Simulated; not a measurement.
An input for the program (InAgTe2 (I-42d)):

```yaml
crystal:
  lattice:
    - [-3.2336, 3.2336, 6.31655]
    - [3.2336, -3.2336, 6.31655]
    - [3.2336, 3.2336, -6.31655]
  atoms:
    - { symbol: In, position: [0.5, 0.5, 0.0] }
    - { symbol: In, position: [0.25, 0.75, 0.5] }
    - { symbol: Ag, position: [0.0, 0.0, 0.0] }
    - { symbol: Ag, position: [0.75, 0.25, 0.5] }
    - { symbol: Te, position: [0.375, 0.3868, 0.5118] }
    - { symbol: Te, position: [0.6132, 0.125, 0.9882] }
    - { symbol: Te, position: [0.875, 0.8632, 0.4882] }
    - { symbol: Te, position: [0.1368, 0.625, 0.0118] }
kpoints:
  mp_grid: { grid: [6, 6, 6] }
hamiltonian:
  xc: pbe
  pseudopotentials: { kind: paw, paw: { folder: soft_1 } }
scf:
  occupations: { method: fixed }
  n_extra_bands: 181
output:
  optics: { e_range: [0, 25], de: 0.1, sigma: 0.2 }
```

```sh
dft run input.yaml --threads 3 --pin off --max-ram 92160MiB --backend cuda --events-out ev --progress --plain --runs-dir out --devices 1 --max-vram 13GiB
```

Q: Estimate wall time and host memory on 1 × NVIDIA H100 80GB HBM3 (shared by 6 runs) with 3 threads of AMD EPYC 7R13 (Zen 3), shared host.

It took 81 s; on shared hardware allow 41 s to 2.7 min. Peak host memory was 4.3 GiB.

[Paths, hosts, dates, memory and timing lines, banners, echoed tables and standing remarks are left out of the program output.]

[Logs are printed without paths, hosts, clocks, repeated set-up lines and the standing remarks that a program may print on its own settings, such as how far it seeks lower states.]

[Runs of the session that timed out or met a known fault of the program may be left out.]

[Cells called generated may have been cut or substituted from an entry of the Crystallography Open Database or the Materials Project.]

[Hosts, paths, dates, database ids (printed as entryN), source tags and the programs' standing remarks are cut or masked in the printed files.]
